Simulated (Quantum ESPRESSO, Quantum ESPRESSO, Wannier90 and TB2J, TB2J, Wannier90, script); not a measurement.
# NiO: do exchange couplings predict the energies of magnetic orders?

How well do couplings taken about one state of NiO predict the energy of another order?

Method: PBE, plane waves, collinear spins, in Quantum ESPRESSO, Wannier90 and TB2J.

**1. The starting structure**

It takes space group Fm-3m (No. 225, cubic). The conventional cell has a = 4.172 Å, b = 4.172 Å, c = 4.172 Å, α = 90.00°, β = 90.00°, γ = 90.00°. Nearest to Ni lie 6 O at 2.09 Å. Nearest to O lie 6 Ni at 2.09 Å. Farther neighbours and most contacts between anions are not listed.

The cell is taken from the Crystallography Open Database. 

**2. Self-consistent run**

Isotropic couplings come from the two spin channels of a collinear state, so this run has no spin–orbit coupling. It also sets the energy scale for the windows.

Starting order: parallel moments.

scf.in

```
&control
  calculation = 'scf', prefix = 'w', outdir = './tmp', pseudo_dir = './pseudo'
/
&system
  ibrav = 0, nat = 2, ntyp = 2
  ecutwfc = 83
  occupations = 'smearing', smearing = 'fd', degauss = 0.003675
  nbnd = 17
  nspin = 2
  starting_magnetization(1) = 0.167
/
&electrons
  conv_thr = 1e-09, mixing_beta = 0.1, mixing_mode = 'plain', electron_maxstep = 100
/
CELL_PARAMETERS angstrom
 0.00000000 2.08590164 2.08590164
 2.08590164 0.00000000 2.08590164
 2.08590164 2.08590164 0.00000000
ATOMIC_SPECIES
 Ni 1.0 Ni.upf
 O 1.0 O.upf
ATOMIC_POSITIONS crystal
 Ni 0.00000000 0.00000000 0.00000000
 O 0.50000000 0.50000000 0.50000000
K_POINTS automatic
 6 6 6 0 0 0
```

The run is started by

```console
$ OMP_NUM_THREADS=1 mpirun -n 4 pw.x -nk 4 -in scf.in > scf.out
```

Numbers of over 12 decimals in the logs are rounded to 6 here.

The program printed:

```text
[excerpt: banner, timings and solver notes left out]
Program PWSCF v.7.5 starts
     bravais-lattice index     =            0
     lattice parameter (alat)  =       5.5745  a.u.
     unit-cell volume          =     122.4921 (a.u.)^3
     number of atoms/cell      =            2
     number of atomic types    =            2
     number of electrons       =        24.00
     number of Kohn-Sham states=           17
     kinetic-energy cutoff     =      83.0000  Ry
     charge density cutoff     =     332.0000  Ry
     scf convergence threshold =      1.0E-09
     mixing beta               =       0.1000
     number of iterations used =            8  plain     mixing
     Exchange-correlation= PBE
                           (   1   4   3   4   0   0   0)
     celldm(1)=   5.574523  celldm(2)=   0.000000  celldm(3)=   0.000000
     celldm(4)=   0.000000  celldm(5)=   0.000000  celldm(6)=   0.000000
     crystal axes: (cart. coord. in units of alat)
               a(1) = (   0.000000   0.707107   0.707107 )
               a(2) = (   0.707107   0.000000   0.707107 )
               a(3) = (   0.707107   0.707107   0.000000 )
     reciprocal axes: (cart. coord. in units 2 pi/alat)
               b(1) = ( -0.707107  0.707107  0.707107 )
               b(2) = (  0.707107 -0.707107  0.707107 )
               b(3) = (  0.707107  0.707107 -0.707107 )
     PseudoPot. # 1 for Ni read from file:
     ./pseudo/Ni.upf
     Pseudo is Norm-conserving + core correction, Zval = 18.0
     Generated using ONCVPSP code by D. R. Hamann
     PseudoPot. # 2 for O  read from file:
     ./pseudo/O.upf
     Pseudo is Norm-conserving + core correction, Zval =  6.0
     Generated using ONCVPSP code by D. R. Hamann
     atomic species   valence    mass     pseudopotential
     Ni               18.00     1.00000     Ni( 1.00)
     O                 6.00     1.00000     O ( 1.00)
     Starting magnetic structure
     atomic species   magnetization
     Ni              0.167
     O               0.000
     48 Sym. Ops., with inversion, found
   Cartesian axes
     site n.     atom                  positions (alat units)
         1        Ni     tau(   1) = (   0.0000000   0.0000000   0.0000000  )
         2        O      tau(   2) = (   0.7071068   0.7071068   0.7071068  )
     number of k points=    16  Fermi-Dirac smearing, width (Ry)=  0.0037
[... cut ...]
          k =-0.0000-0.4714 0.4714 (  1568 PWs)   bands (ev):
   -88.0108 -48.3357 -48.3355 -48.3211  -3.6078   8.2872   8.8159  10.1316
    13.5221  13.8097  14.1669  15.2485  16.3339  23.8422  24.3614  25.5970
    30.5389
          k =-0.7071 0.0000 0.0000 (  1588 PWs)   bands (ev):
   -88.0107 -48.3443 -48.3263 -48.3263  -3.6691   8.1264  10.8623  10.8623
    11.9478  14.0456  14.0456  14.6036  15.1480  21.2961  25.6525  27.2180
    31.7152
          k =-0.2357-0.4714 0.7071 (  1564 PWs)   bands (ev):
   -88.0113 -48.3378 -48.3267 -48.3204  -3.8301   8.0729   9.8165  10.1354
    13.2271  13.9997  14.1421  15.0100  16.2950  22.4751  25.6700  26.3346
    30.3319
          k =-0.1179-0.3536 0.5893 (  1566 PWs)   bands (ev):
   -88.0108 -48.3392 -48.3305 -48.3225  -3.6077   8.1028   9.1886   9.9319
    13.6870  13.7087  14.1068  15.3949  16.1261  24.0531  24.1385  26.1418
    29.5247
          k =-0.7071 0.2357 0.0000 (  1578 PWs)   bands (ev):
   -88.0106 -48.3398 -48.3307 -48.3257  -3.5865   8.4873   9.5798   9.8188
    13.1911  13.9559  14.0461  14.9912  15.5962  22.8989  25.5922  26.1349
    29.4909
     the Fermi energy is    14.7646 ev
!    total energy              =    -368.56928125 Ry
     estimated scf accuracy    <          5.9E-11 Ry
     smearing contrib. (-TS)   =      -0.00046306 Ry
     internal energy E=F+TS    =    -368.56881819 Ry
     The total energy is F=E-TS. E is the sum of the following terms:
     one-electron contribution =    -186.42002302 Ry
     hartree contribution      =     108.34286568 Ry
     xc contribution           =     -51.26835318 Ry
     ewald contribution        =    -239.22330767 Ry
     total magnetization       =     1.78 Bohr mag/cell
     absolute magnetization    =     1.79 Bohr mag/cell
     convergence has been achieved in  22 iterations
     XML data file, charge density, pseudopotentials, collected wavefunctions
     Called by init_run:
     Called by electrons:
     Called by c_bands:
     Called by *egterg:
     Called by h_psi:
                                        0.00s GPU  (     499 calls)
     General routines
     Parallel routines
=------------------------------------------------------------------------------=
   JOB DONE.
=------------------------------------------------------------------------------=
=------------------------------------------------------------------------------=
   JOB DONE.
=------------------------------------------------------------------------------=
```

Run time: 7.9 s. Hardware: 4 MPI ranks of Arm Neoverse V2, shared host; 30 s of CPU time.

This step gave:

- Fermi energy: 14.76 eV
- magnetization: 1.78 μB
- absolute magnetization: 1.79 μB

Spin moment in the sphere by atom:

| atom | spin moment in the sphere (μB) |
| --- | --- |
| Ni1 | 1.43 |
| O2 | 0.30 |

The run ends ferromagnetic, in the typed pattern.

**3. Non-self-consistent run**

This interface needs every point of a uniform mesh, without symmetry, and many empty states for the outer window.

nscf.in

```
&control
  calculation = 'nscf', prefix = 'w', outdir = './tmp', pseudo_dir = './pseudo', verbosity = 'low'
/
&system
  ibrav = 0, nat = 2, ntyp = 2
  ecutwfc = 83
  occupations = 'smearing', smearing = 'fd', degauss = 0.003675
  nbnd = 21
  nspin = 2
  starting_magnetization(1) = 0.167
  nosym = .true., noinv = .true.
/
&electrons
  conv_thr = 1e-09, mixing_beta = 0.1, mixing_mode = 'plain', electron_maxstep = 100, diago_full_acc = .true.
/
CELL_PARAMETERS angstrom
 0.00000000 2.08590164 2.08590164
 2.08590164 0.00000000 2.08590164
 2.08590164 2.08590164 0.00000000
ATOMIC_SPECIES
 Ni 1.0 Ni.upf
 O 1.0 O.upf
ATOMIC_POSITIONS crystal
 Ni 0.00000000 0.00000000 0.00000000
 O 0.50000000 0.50000000 0.50000000
K_POINTS crystal
216
 0.0000000000 0.0000000000 0.0000000000 0.00462963
 0.0000000000 0.0000000000 0.1666666667 0.00462963
 0.0000000000 0.0000000000 0.3333333333 0.00462963
 ... (the rest of the uniform mesh)
```

The run is started by

```console
$ OMP_NUM_THREADS=1 mpirun -n 4 pw.x -nk 4 -in nscf.in > nscf.out
```

The program printed:

```text
[excerpt: banner, timings and solver notes left out]
[banner, memory and clock lines left out]
     bravais-lattice index     =            0
     lattice parameter (alat)  =       5.5745  a.u.
     unit-cell volume          =     122.4921 (a.u.)^3
     number of atoms/cell      =            2
     number of atomic types    =            2
     number of electrons       =        24.00
     number of Kohn-Sham states=           21
     kinetic-energy cutoff     =      83.0000  Ry
     charge density cutoff     =     332.0000  Ry
[...]
new r_m :   0.2917 (alat units)  1.6260 (a.u.) for type    2
     The potential is recalculated from file :
     ./tmp/w.save/charge-density
     Starting wfcs are   14 randomized atomic wfcs +    7 random wfcs
     Band Structure Calculation
     End of band structure calculation
     Number of k-points >= 100: set verbosity='high' to print the bands.
     the Fermi energy is    14.7645 ev
     (compare with:    14.7646 eV, computed in scf)
     XML data file, pseudopotentials, collected wavefunctions
                                        0.00s GPU  (    3599 calls)
                                        0.00s GPU  (    3599 calls)
```

Run time: 32 s. Hardware: 4 MPI ranks; 2.1 min of CPU time.

**4. The interface to Wannier90, spin up**

Overlaps and projections are written for Wannier90; the same call with spin_component = 'down' serves the other channel.

pw2wan.in

```
&inputpp
  outdir = './tmp', prefix = 'w', seedname = 'w_up'
  write_mmn = .true., write_amn = .true., spin_component = 'up'
/
```

The run is started by

```console
$ OMP_NUM_THREADS=1 mpirun -n 4 pw2wannier90.x -in pw2wan.in > pw2wannier90_up.out
```

The program printed:

```text
[excerpt: banner, timings and solver notes left out]
[banner, memory and clock lines left out]
     Reading nscf_save data
     ./tmp/w.save/
     IMPORTANT: XC functional enforced from input :
     Exchange-correlation= PBE
                           (   1   4   3   4   0   0   0)
     Any further DFT definition will be discarded
     Please, verify this is what you really want
     Reading collected, re-writing distributed wavefunctions
      Spin CASE ( up )
  Wannier mode is: standalone
  -----------------
  *** Reading nnkp
  -----------------
[...]
0.000000    0.000000    0.000000  2  2  1    1.000000
[... cut ...]
  Reading data about k-point neighbours
  All neighbours are found
  Opening pp-files
  *** Compute  A projections
  Number of local k points =      432
     431     432
  AMN calculated
  ---------------
  *** Compute  M
  ---------------
  Number of local k points =      432
     431     432
  MMN calculated
  *** Orbital terms are not computed
  *** SHC terms are not computed
  ----------------
  *** Write bands
  ----------------
  *** Plot info is not printed
  *** Parity info is not printed
  ------------
  *** Stop pp
  ------------
     Internal routines:
     Internal routines:
```

It took 10 s on 4 MPI ranks.

**5. Subspace and localisation, spin up**

Wannier90 first disentangles the subspace, then fixes the gauge.

w_up.win

```
num_wann = 10
num_bands = 17
exclude_bands = 1-4
dis_win_max = 37.02
dis_froz_max = 17.76
dis_num_iter = 200
dis_conv_tol = 1e-7
dis_mix_ratio = 0.8
num_iter = 100
conv_tol = 1e-6
conv_window = 4
num_print_cycles = 50
guiding_centres = true
write_hr = true
write_xyz = true
begin projections
f=0.000000,0.000000,0.000000:s;d
f=0.500000,0.500000,0.500000:s;p
end projections
begin unit_cell_cart
ang
 0.00000000 2.08590164 2.08590164
 2.08590164 0.00000000 2.08590164
 2.08590164 2.08590164 0.00000000
end unit_cell_cart
begin atoms_frac
Ni 0.00000000 0.00000000 0.00000000
O 0.50000000 0.50000000 0.50000000
end atoms_frac
mp_grid = 6 6 6
begin kpoints
 0.0000000000 0.0000000000 0.0000000000
 0.0000000000 0.0000000000 0.1666666667
 0.0000000000 0.0000000000 0.3333333333
 ... (the rest of the uniform mesh)
end kpoints
```

The run is started by

```console
$ OMP_NUM_THREADS=1 mpirun -n 4 wannier90.x w_up > wannier90_up.out
```

The program printed:

```text
[excerpt: banners, tables of k-points and intermediate centres left out]
                                    SYSTEM
                                    ------
                              Lattice Vectors (Ang)
                    a_1     0.000000   2.085902   2.085902
                    a_2     2.085902   0.000000   2.085902
                    a_3     2.085902   2.085902   0.000000
                   Unit Cell Volume:      18.15146  (Ang^3)
                        Reciprocal-Space Vectors (Ang^-1)
                    b_1    -1.506108   1.506108   1.506108
[...]
 All done: wannier90 exiting
```

Read from the output:

| Property | Result |
| --- | --- |
| gauge-invariant spread | 5.415 Å² |
| diagonal spread | 0 Å² |
| off-diagonal spread | 0.9515 Å² |
| total spread | 6.367 Å² |

Interpolated by postw90 (geninterp) along a path through the zone, the model misses the run's bands near the Fermi energy by 2 meV r.m.s. (6.2 meV at most).

**6. Subspace and localisation, spin down**

w_dn.win is the same file as w_up.win; the overlaps are those of the other spin channel.

The run is started by

```console
$ OMP_NUM_THREADS=1 mpirun -n 4 wannier90.x w_dn > wannier90_dn.out
```

The program printed:

```text
[excerpt: banners, tables of k-points and intermediate centres left out]
                                    SYSTEM
                                    ------
                              Lattice Vectors (Ang)
                    a_1     0.000000   2.085902   2.085902
                    a_2     2.085902   0.000000   2.085902
                    a_3     2.085902   2.085902   0.000000
                   Unit Cell Volume:      18.15146  (Ang^3)
                        Reciprocal-Space Vectors (Ang^-1)
                    b_1    -1.506108   1.506108   1.506108
[...]
 All done: wannier90 exiting
```

Numbers from this step:

| Property | Result |
| --- | --- |
| gauge-invariant spread | 5.648 Å² |
| diagonal spread | 0 Å² |
| off-diagonal spread | 0.9890 Å² |
| total spread | 6.637 Å² |

Interpolated by postw90 (geninterp) along a path through the zone, the model misses the run's bands near the Fermi energy by 2.3 meV r.m.s. (8.2 meV at most).

**7. Couplings by TB2J, mesh 9×9×9**

TB2J builds Green's functions from the two spin models and rotates the on-site exchange splitting of each magnetic atom.

The run is started by

```console
$ OMP_NUM_THREADS=1 wann2J.py --posfile POSCAR --efermi 14.7646 --kmesh 9 9 9 --elements Ni --prefix_up w_up --prefix_down w_dn --emin -21.6 --nz 60 --rcut 8 --np 1 --output_path TB2J_results > tb2j.out
```

The program printed:

```text
TB2J version 0.9.22
Copyright (C) 2018-2026  TB2J group.
This software is distributed with the 2-Clause BSD License, without any warranty. For more details, see the LICENSE file delivered with this software.
Reading atomic structure from file ./POSCAR.
Reading Wannier90 hamiltonian: spin up.
Reading Wannier90 hamiltonian: spin down.
Starting to calculate exchange.
Using CPU for calculation.
starting to prepare eigenvalues and eigenvectors for 729 k-points...
Finished preparing eigenvalues and eigenvectors.
starting to prepare eigenvalues and eigenvectors for 729 k-points...
Finished preparing eigenvalues and eigenvectors.
A gap is found at -20.928138, set emin to it.
Green's function Calculation started.
All calculation finished. The results are in TB2J_results directory.
```

The first shells (meV; mean, least and largest); the sums below use all pairs:

| pair | distance (Å) | pairs | mean | least | largest |
| --- | --- | --- | --- | --- | --- |
| Ni-Ni | 2.950 | 12 | 1.25 | 1.24 | 1.25 |
| Ni-Ni | 4.172 | 6 | -42.7 | -42.7 | -42.7 |
| Ni-Ni | 5.109 | 24 | -0.246 | -0.254 | -0.239 |
| Ni-Ni | 5.900 | 12 | 2.39 | 2.39 | 2.39 |
| Ni-Ni | 6.596 | 24 | -0.202 | -0.203 | -0.202 |
| Ni-Ni | 7.226 | 8 | 0.0459 | 0.0458 | 0.0462 |

A run on the coarser mesh 7×7×7 gave 1.20 meV for the first shell, close to this value; farther shells can move more.

(Part 1 of 2 ends here.)

[Logs and program files are shortened in this print: banners, set-up blocks, solver, clock and traceback lines can be left out without a mark of their own.]

[Logs are printed without paths, hosts, clocks, repeated set-up lines and the standing remarks that a program may print on its own settings, such as how far it seeks lower states.]

[Hosts, paths, dates, database ids (printed as entryN), source tags and the programs' standing remarks are cut or masked in the printed files.]

[Where a cell is said to come from a database of computed structures, the database is the Materials Project.]

[Lattice constants of own cells that a recipe calls measured were typed without a cited source.]
